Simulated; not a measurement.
# Direct or indirect: Te2Mo sheet (P-6m2)

```xyz
3
Lattice="3.5551 0.0000 0.0000 5.3326 3.0788 0.0000 0.0000 0.0000 18.6200" Properties=species:S:1:pos:R:3 pbc="T T T"
Te    0.0000    0.0000   11.1181
Te    0.0000    0.0000    7.5019
Mo    3.5551    2.0525    9.3100
```

Method: PBE, independent particles, without spin-orbit coupling, line width 0.15 eV (Gaussian). The band structure gives a fundamental gap of 1.08 eV. The spectrum of vertical transitions near the edge:

```json
{"E (eV)": "0.60", "absorbance (%), E ∥ xy": "0.00"}
{"E (eV)": "0.72", "absorbance (%), E ∥ xy": "0.00"}
{"E (eV)": "0.84", "absorbance (%), E ∥ xy": "0.05"}
{"E (eV)": "0.96", "absorbance (%), E ∥ xy": "0.53"}
{"E (eV)": "1.08", "absorbance (%), E ∥ xy": "2.11"}
{"E (eV)": "1.20", "absorbance (%), E ∥ xy": "3.76"}
{"E (eV)": "1.32", "absorbance (%), E ∥ xy": "4.41"}
{"E (eV)": "1.44", "absorbance (%), E ∥ xy": "5.16"}
{"E (eV)": "1.56", "absorbance (%), E ∥ xy": "8.15"}
{"E (eV)": "1.68", "absorbance (%), E ∥ xy": "13.95"}
{"E (eV)": "1.80", "absorbance (%), E ∥ xy": "15.88"}
{"E (eV)": "1.92", "absorbance (%), E ∥ xy": "11.79"}
{"E (eV)": "2.04", "absorbance (%), E ∥ xy": "9.51"}
{"E (eV)": "2.16", "absorbance (%), E ∥ xy": "9.93"}
{"E (eV)": "2.28", "absorbance (%), E ∥ xy": "10.55"}
```

Is the gap direct or indirect, and about where do vertical transitions set in?

Direct: the band path has its least direct gap at the fundamental one, 1.08 eV, and the curves rise from there. Lines are broadened by 0.15 eV, which spreads the edge.

Run times and hardware (PBE, Te2Mo, 3 atoms, k-mesh 15×15×1, cutoff 420 eV), all on 4 threads of Arm Neoverse V2, shared host:

| run | dense mesh | wall time |
| --- | --- | --- |
| cell relaxation | – | 30 s |
| SCF and bands | – | 7.7 s |
| SCF and optical response | 27×27×1 | 83 s |

[Logs are printed without paths, hosts, clocks, repeated set-up lines and the standing remarks that a program may print on its own settings, such as how far it seeks lower states.]
